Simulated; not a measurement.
# KF (Carobbiite, Fm-3m): vibrational entropy S against temperature, fitted and tested on a withheld row

System: KF (Carobbiite, Fm-3m), 1 K and 1 F in the cell. Cell as run: a = 3.650, b = 3.650, c = 3.650 Å, angles 60.0, 60.0, 60.0°, 2 atoms. From the study “KF (Carobbiite, Fm-3m): phonons and vibrational spectra”.

Method: DFT LDA, scalar-relativistic, plane waves, PAW; PAW set soft_1. Settings shared by all rows: cutoff 420 eV, 8×8×8 k-mesh, 4×4×4 q-mesh, fixed occupations, PAW set soft 1. Without the field, the optical modes at Γ form one degenerate level at 211 cm⁻¹. With the macroscopic field of the longitudinal modes the top of the zone-centre spectrum lies at 339 cm⁻¹, against 211 cm⁻¹ without it. These are harmonic frequencies at zero temperature: anharmonic shifts, linewidths and thermal expansion are left out.

Harmonic thermodynamic functions per atom, from the density of states. Interpolated from a 4×4×4 q mesh.

Computed values, one withheld:

| temperature (K) | vibrational entropy S (J/mol-atom/K) |
| --- | --- |
| 0 | 0.00 |
| 50 | 2.29 |
| 100 | 9.35 |
| 200 | 22.30 |
| 300 | 31.44 |
| 400 | 38.27 |
| 500 | ? |
| 600 | 48.12 |
| 700 | 51.91 |
| 800 | 55.21 |
| 900 | 58.12 |
| 1000 | 60.73 |

Q: Fit the rows given and predict the vibrational entropy S at temperature = 500 K.

**Law.** At high temperature the harmonic entropy is S = 3R [ln(T/θ₀) + 1] + b/T², with kθ₀ the geometric mean of ħω, so S − 3R ln T is a straight line in 1/T² (3R = 24.943 J/(mol K), T in K). Only rows from 300 K up are used. In symbols, S − 3R ln T = c0 + c1 (10⁴/T²), with vibrational entropy S in J/mol-atom/K.

**Fit.** Least squares on 7 rows: the means are 0.0371096 for 10⁴/T² and -111.372 for S − 3R ln T; the sums about the means are Sxx = 0.00829651 and Sxy = 0.0609445. So c1 = Sxy/Sxx = 7.3458 and c0 = -111.372 − c1 × 0.0371096 = -111.644.

| temperature (K) | 10⁴/T² | S − 3R ln T | computed | fit | computed − fit |
| --- | --- | --- | --- | --- | --- |
| 300 | 0.11111 | -110.8317 | 31.44 | 31.444 | -0.004 |
| 400 | 0.0625 | -111.1775 | 38.27 | 38.263 | 0.007 |
| 600 | 0.027778 | -111.4412 | 48.12 | 48.121 | -0.001 |
| 700 | 0.020408 | -111.4962 | 51.91 | 51.912 | -0.002 |
| 800 | 0.015625 | -111.5269 | 55.21 | 55.208 | 0.002 |
| 900 | 0.012346 | -111.5549 | 58.12 | 58.122 | -0.002 |
| 1000 | 0.01 | -111.5729 | 60.73 | 60.732 | -0.002 |

The intercept is 3R (1 − ln θ₀), so θ₀ = exp(1 − c0/3R) = 239 K, or 166 cm⁻¹.

**Prediction.** At temperature = 500 K, 10⁴/T² = 0.04, the fit gives S − 3R ln T = -111.3502, so the law predicts 43.663 J/mol-atom/K. The computed value is 43.66 J/mol-atom/K, within one unit of its last digit of the prediction. The row lies between fitted rows, so this is an interpolation.

Cost of the run (DFPT phonons, LDA, KF, 2 atoms, k-mesh 8×8×8, cutoff 420 eV, q-mesh 4×4×4): 34 s of wall time on 4 threads of Arm Neoverse V2, shared host.

[Hosts, paths, dates, database ids (printed as entryN), source tags and the programs' standing remarks are cut or masked in the printed files.]
